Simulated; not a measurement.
**ZrPbO3 (Pm-3m): Grüneisen parameters**

Does ZrPbO3 (Pm-3m) expand much on heating, by its phonons?

Method: DFT PBEsol, scalar-relativistic, plane waves, PAW; PAW set soft_1.

Report form: the programs' logs are mostly left out.

### Step 1. Starting point

The structure is cubic, space group Pm-3m (No. 221). The conventional cell has a = 4.141 Å, b = 4.141 Å, c = 4.141 Å, α = 90.00°, β = 90.00°, γ = 90.00°. Nearest to Zr lie 6 O at 2.07 Å. Pb has 12 O at 2.93 Å nearest. Nearest to O lie 2 Zr at 2.07 Å. Farther neighbours and most contacts between anions are not listed.

### Step 2. Response at finite wavevector

The cell comes from relaxations at this level that are not shown. Stability and thermal properties need the whole zone. Linear response on a 2×2×2 q mesh gives force constants as far as a supercell of that size would, and the tensors from the zone-centre run are typed in so that the long-range dipole term is interpolated apart.

Contents of input.yaml:

```yaml
crystal:
  lattice:
    - [4.1411716751, 0.0, 0.0]
    - [0.0, 4.1411716751, 0.0]
    - [0.0, 0.0, 4.1411716751]
  atoms:
    - { symbol: Zr, position: [0.0, 0.0, 0.0] }
    - { symbol: Pb, position: [0.5, 0.5, 0.5] }
    - { symbol: O, position: [0.5, 0.0, 0.0] }
    - { symbol: O, position: [0.0, 0.0, 0.5] }
    - { symbol: O, position: [0.0, 0.5, 0.0] }
kpoints:
  mp_grid: { grid: [12, 12, 12] }
hamiltonian:
  xc: pbesol
  pseudopotentials: { kind: paw, paw: { folder: soft_1 }, xc_functional: pbe }
scf:
  occupations: { method: fixed }
output:
  eigenvalues: true
phonons:
  method: dfpt
  qmesh: [2, 2, 2]
  temperatures: { t_max: 1000, t_step: 50 }
  qpath:
    path:
      - [[0.0, 0.0, 0.0], [0.0, 0.5, 0.0], [0.5, 0.5, 0.0], [0.0, 0.0, 0.0], [0.5, 0.5, 0.5], [0.0, 0.5, 0.0]]
      - [[0.5, 0.5, 0.5], [0.5, 0.5, 0.0]]
    npoints: 10
  non_analytic_term:
    high_frequency_dielectric_tensor: [[6.951, 0.0, 0.0], [0.0, 6.951, 0.0], [0.0, 0.0, 6.951]]
    born_effective_charges:
      - { species: Zr, tensor: [[5.9281, 0.0, 0.0], [0.0, 5.9281, 0.0], [0.0, 0.0, 5.9281]] }
      - { species: Pb, tensor: [[3.9135, 0.0, 0.0], [0.0, 3.9135, 0.0], [0.0, 0.0, 3.9135]] }
      - { species: O, tensor: [[-4.9007, 0.0, 0.0], [0.0, -2.4705, 0.0], [0.0, 0.0, -2.4705]] }
      - { species: O, tensor: [[-2.4705, 0.0, 0.0], [0.0, -2.4705, 0.0], [0.0, 0.0, -4.9007]] }
      - { species: O, tensor: [[-2.4705, 0.0, 0.0], [0.0, -4.9007, 0.0], [0.0, 0.0, -2.4705]] }
    source: "zone-centre run at this cell"
```

Run with:

```sh
dft run input.yaml --threads 4 --pin off --max-ram 10240MiB --backend cpu --events-out ev --progress --plain --runs-dir out
```

Run time: 5.5 min. Hardware: 4 threads of Intel Xeon Platinum 8259CL at 2.50GHz (Skylake/Cascade Lake), shared host; peak memory 1.8 GiB.

Numbers from this step:

```yaml
gap_on_the_k_mesh: 2.340 eV
volume_per_atom: 14.20 Å³
sum_rule_residual_before_enforcement: 6.26e-5 eV/Å²
lowest_frequency_on_the_path: -182.4 cm⁻¹
point_group: m-3m
highest_frequency_on_the_path_or_at_a_solved_wavevector: 834 cm⁻¹
highest_optical_mode_at_the_zone_centre_no_lo_to_term: 548.9 cm⁻¹
lowest_optical_zone_centre_mode: -134.3 cm⁻¹
lowest_mode_on_the_q_mesh_acoustic_modes_at_gamma_apart: -182.4 cm⁻¹
```

Frequencies (cm⁻¹) solved at each irreducible wavevector; negative means imaginary. Frequencies by wavevector, by row:

| q in reciprocal lattice units | star | mode 1 | mode 2 | mode 3 | mode 4 | mode 13 | mode 14 | mode 15 |
| --- | --- | --- | --- | --- | --- | --- | --- | --- |
| 0 0 0 | 1 | -134.3 | -134.3 | -134.3 | 0 | 548.9 | 548.9 | 548.9 |
| 0 0 -0.5 | 3 | -54.8 | -54.8 | 53.6 | 53.6 | 543.6 | 543.6 | 748.3 |
| 0 -0.5 -0.5 | 3 | -176.8 | -89.6 | -89.6 | -15.8 | 537.1 | 601.8 | 803.5 |
| -0.5 -0.5 -0.5 | 1 | -182.4 | -182.4 | -182.4 | -52.1 | 591.6 | 591.6 | 834 |

Symmetry leaves 4 wavevectors to solve. The lowest mode among them, the acoustic zeros apart, lies at q = (-0.5, -0.5, -0.5) and is imaginary, 182.4i cm⁻¹, so the energy falls along it.

### Step 3. Relaxing at another volume, volume ratio 0.97

The volume is scaled by 0.97 and held; symmetry leaves nothing to relax, so this is a single point. The modes can then be followed against volume.

input.yaml, the sections that differ from step 2:

```yaml
crystal:
  lattice:
    - [4.0993387981, 0.0, 0.0]
    - [0.0, 4.0993387981, 0.0]
    - [0.0, 0.0, 4.0993387981]
  atoms:
    - { symbol: Zr, position: [0.0, 0.0, 0.0] }
    - { symbol: Pb, position: [0.5, 0.5, 0.5] }
    - { symbol: O, position: [0.5, 0.0, 0.0] }
    - { symbol: O, position: [0.0, 0.0, 0.5] }
    - { symbol: O, position: [0.0, 0.5, 0.0] }
output:
  forces: true
  stress: true
  eigenvalues: true
# kpoints, hamiltonian, scf: as in step 2
# phonons: removed
```

Wall time 2.4 s (4 threads); peak memory 0.51 GiB.

Numbers from this step:

```
pressure           : 5.510 GPa
gap on the k-mesh  : 2.371 eV
volume per atom    : 13.78 Å³
direct gap on mesh : 2.371 eV
```

At this level the gap is 2.37 eV on the k-mesh of the self-consistent run, which can miss the band edges.

### Step 4. Phonons at the other volume, volume ratio 0.97

The phonons are repeated at this volume on the same k and q meshes.

Changes to input.yaml since step 3:

```diff
@@ -19,4 +19,13 @@
 output:
-  forces: true
-  stress: true
   eigenvalues: true
+phonons:
+  method: dfpt
+  dielectric: true
+  rigid_motions: translations
+  qmesh: [2, 2, 2]
+  temperatures: { t_max: 1000, t_step: 50 }
+  qpath:
+    path:
+      - [[0.0, 0.0, 0.0], [0.0, 0.5, 0.0], [0.5, 0.5, 0.0], [0.0, 0.0, 0.0], [0.5, 0.5, 0.5], [0.0, 0.5, 0.0]]
+      - [[0.5, 0.5, 0.5], [0.5, 0.5, 0.0]]
+    npoints: 10
```

Elapsed: 6.7 min, on 4 threads; peak memory 3.7 GiB.

Numbers from this step:

* sum-rule residual before enforcement: 7.02e-5 eV/Å²
* miss of the charge sum rule: 0.001747 e
* estimated error of the dielectric tensor: 0.02053
* estimated error of the Born charges: 0.01982 e
* lowest frequency on the path: -195.4 cm⁻¹
* highest frequency on the path or at a solved wavevector: 872.9 cm⁻¹
* highest optical mode at the zone centre (no LO-TO term): 593.1 cm⁻¹
* lowest optical zone-centre mode: -139.2 cm⁻¹
* mean high-frequency dielectric constant: 6.935
* largest Born charge (third of the trace): 5.930 e
* top of the zone-centre spectrum with the field: 724.8 cm⁻¹
* lowest mode on the q mesh (acoustic modes at Γ apart): -195.4 cm⁻¹

Frequencies (cm⁻¹) solved at each irreducible wavevector; negative means imaginary. Frequencies by wavevector, by row:

| q in reciprocal lattice units | star | mode 1 | mode 2 | mode 3 | mode 4 | mode 13 | mode 14 | mode 15 |
| --- | --- | --- | --- | --- | --- | --- | --- | --- |
| 0 0 0 | 1 | -139.2 | -139.2 | -139.2 | 0 | 593.1 | 593.1 | 593.1 |
| 0 0 -0.5 | 3 | -50.7 | -50.7 | 44.8 | 44.8 | 589.1 | 589.1 | 788.4 |
| 0 -0.5 -0.5 | 3 | -189.6 | -95 | -95 | 13.2 | 584 | 646.7 | 842.8 |
| -0.5 -0.5 -0.5 | 1 | -195.4 | -195.4 | -195.4 | -44.6 | 636.8 | 636.8 | 872.9 |

The highest optical mode at the zone centre (no LO-TO term) is 593.1 cm⁻¹, +44.2 cm⁻¹ against the base run.

### Step 5. Relaxing at another volume, volume ratio 1.03

The volume is scaled by 1.03 and held; symmetry leaves nothing to relax, so this is a single point. The modes can then be followed against volume.

input.yaml, the sections that differ from step 4:

```yaml
crystal:
  lattice:
    - [4.1821760416, 0.0, 0.0]
    - [0.0, 4.1821760416, 0.0]
    - [0.0, 0.0, 4.1821760416]
  atoms:
    - { symbol: Zr, position: [0.0, 0.0, 0.0] }
    - { symbol: Pb, position: [0.5, 0.5, 0.5] }
    - { symbol: O, position: [0.5, 0.0, 0.0] }
    - { symbol: O, position: [0.0, 0.0, 0.5] }
    - { symbol: O, position: [0.0, 0.5, 0.0] }
output:
  forces: true
  stress: true
  eigenvalues: true
# kpoints, hamiltonian, scf: as in step 4
# phonons: removed
```

It took 2.5 s on 4 threads; peak memory 0.52 GiB.

Numbers from this step:

```yaml
pressure: -4.696 GPa
gap_on_the_k_mesh: 2.253 eV
volume_per_atom: 14.63 Å³
direct_gap_on_mesh: 2.350 eV
```

The run ends at a pressure of -4.70 GPa.

### Step 6. Phonons at the other volume, volume ratio 1.03

Changes to input.yaml since step 5:

```diff
@@ -19,4 +19,13 @@
 output:
-  forces: true
-  stress: true
   eigenvalues: true
+phonons:
+  method: dfpt
+  dielectric: true
+  rigid_motions: translations
+  qmesh: [2, 2, 2]
+  temperatures: { t_max: 1000, t_step: 50 }
+  qpath:
+    path:
+      - [[0.0, 0.0, 0.0], [0.0, 0.5, 0.0], [0.5, 0.5, 0.0], [0.0, 0.0, 0.0], [0.5, 0.5, 0.5], [0.0, 0.5, 0.0]]
+      - [[0.5, 0.5, 0.5], [0.5, 0.5, 0.0]]
+    npoints: 10
```

Wall time 6.9 min (4 threads); peak memory 3.9 GiB.

This step gave:

| Quantity | Value |
| --- | --- |
| sum-rule residual before enforcement | 1.54e-4 eV/Å² |
| miss of the charge sum rule | 0.002170 e |
| estimated error of the dielectric tensor | 0.02109 |
| estimated error of the Born charges | 0.01987 e |
| lowest frequency on the path | -170.1 cm⁻¹ |
| highest frequency on the path or at a solved wavevector | 797.0 cm⁻¹ |
| highest optical mode at the zone centre (no LO-TO term) | 507.0 cm⁻¹ |
| lowest optical zone-centre mode | -132.2 cm⁻¹ |
| mean high-frequency dielectric constant | 6.974 |
| largest Born charge (third of the trace) | 5.929 e |
| top of the zone-centre spectrum with the field | 644.8 cm⁻¹ |
| lowest mode on the q mesh (acoustic modes at Γ apart) | -170.1 cm⁻¹ |

Frequencies (cm⁻¹) solved at each irreducible wavevector; negative means imaginary. Frequencies by wavevector, by row:

| q in reciprocal lattice units | star | mode 1 | mode 2 | mode 3 | mode 4 | mode 13 | mode 14 | mode 15 |
| --- | --- | --- | --- | --- | --- | --- | --- | --- |
| 0 0 0 | 1 | -132.2 | -132.2 | -132.2 | 0 | 507 | 507 | 507 |
| 0 0 -0.5 | 3 | -58.2 | -58.2 | 56.9 | 56.9 | 499.9 | 499.9 | 710.2 |
| 0 -0.5 -0.5 | 3 | -164.6 | -86.3 | -86.3 | -25 | 491.4 | 558.3 | 766.2 |
| -0.5 -0.5 -0.5 | 1 | -170.1 | -170.1 | -170.1 | -57.8 | 548 | 548 | 797 |

The highest optical mode at the zone centre (no LO-TO term) is 507.0 cm⁻¹, -41.9 cm⁻¹ against the base run.

### Step 7. Grüneisen parameters

The Grüneisen parameter of a mode is minus the logarithmic change of its frequency with volume, −d ln ω / d ln V; weighted by heat capacity it gives the expansion.

Numbers from this step:

```yaml
bulk_modulus: 170.1 GPa
```

The phonon branches at the labelled points (cm⁻¹):

| point | branch 1 | branch 2 | branch 3 | branch 4 | branch 12 | branch 13 | branch 14 | branch 15 |
| --- | --- | --- | --- | --- | --- | --- | --- | --- |
| Γ | -134 | -134 | 0 | 0 | 323 | 549 | 549 | 684 |
| halfway | -97 | -97 | 39 | 39 | 349 | 546 | 546 | 715 |
| X | -55 | -55 | 54 | 54 | 379 | 544 | 544 | 748 |
| halfway | -124 | -63 | -59 | -39 | 368 | 541 | 580 | 771 |
| M | -177 | -90 | -90 | -16 | 352 | 537 | 602 | 804 |
| halfway | -118 | -65 | -48 | 10 | 352 | 544 | 572 | 736 |
| Γ | -134 | -134 | 0 | 0 | 323 | 549 | 549 | 684 |
| halfway | -107 | -107 | -84 | -5 | 346 | 571 | 571 | 756 |
| R | -182 | -182 | -182 | -52 | 297 | 592 | 592 | 834 |
| halfway | -127 | -119 | -77 | -45 | 353 | 570 | 582 | 788 |
| X | -55 | -55 | 54 | 54 | 379 | 544 | 544 | 748 |
| jump to R | -182 | -182 | -182 | -52 | 297 | 592 | 592 | 834 |
| halfway | -180 | -126 | -126 | -36 | 325 | 571 | 597 | 814 |
| M | -177 | -90 | -90 | -16 | 352 | 537 | 602 | 804 |

The same for volume x 0.97:

| point | branch 1 | branch 2 | branch 3 | branch 4 | branch 12 | branch 13 | branch 14 | branch 15 |
| --- | --- | --- | --- | --- | --- | --- | --- | --- |
| Γ | -139 | -139 | 0 | 0 | 317 | 593 | 593 | 725 |
| X | -51 | -51 | 45 | 45 | 380 | 589 | 589 | 788 |
| M | -190 | -95 | -95 | 13 | 355 | 584 | 647 | 843 |
| Γ | -139 | -139 | 0 | 0 | 317 | 593 | 593 | 725 |
| R | -195 | -195 | -195 | -45 | 307 | 637 | 637 | 873 |
| X | -51 | -51 | 45 | 45 | 380 | 589 | 589 | 788 |
| R | -195 | -195 | -195 | -45 | 307 | 637 | 637 | 873 |
| M | -190 | -95 | -95 | 13 | 355 | 584 | 647 | 843 |

The same for volume x 1.03:

| point | branch 1 | branch 2 | branch 3 | branch 4 | branch 12 | branch 13 | branch 14 | branch 15 |
| --- | --- | --- | --- | --- | --- | --- | --- | --- |
| Γ | -132 | -132 | 0 | 0 | 326 | 507 | 507 | 645 |
| X | -58 | -58 | 57 | 57 | 378 | 500 | 500 | 710 |
| M | -165 | -86 | -86 | -25 | 349 | 491 | 558 | 766 |
| Γ | -132 | -132 | 0 | 0 | 326 | 507 | 507 | 645 |
| R | -170 | -170 | -170 | -58 | 298 | 548 | 548 | 797 |
| X | -58 | -58 | 57 | 57 | 378 | 500 | 500 | 710 |
| R | -170 | -170 | -170 | -58 | 298 | 548 | 548 | 797 |
| M | -165 | -86 | -86 | -25 | 349 | 491 | 558 | 766 |

### Step 8. Results

```
bulk modulus              : 170 GPa
gap deformation potential : -1.97 eV
```

What this shows: No expansion is given, because modes are imaginary at one volume or more. Without the field, the highest optical mode at Γ goes from 593 to 507 cm⁻¹ as the cell grows, a Grüneisen parameter of 2.61. Branches are matched by rank, so values near crossings are rough. The q mesh stands for a supercell only 8.3 Å across, so branches between the solved wavevectors are rough. Spin-orbit coupling is left out, which can matter for the heavy elements here. The PAW files were made for PBE and serve the other functionals too.

[Logs are printed without paths, hosts, clocks, repeated set-up lines and the standing remarks that a program may print on its own settings, such as how far it seeks lower states.]

[Hosts, paths, dates, database ids (printed as entryN), source tags and the programs' standing remarks are cut or masked in the printed files.]
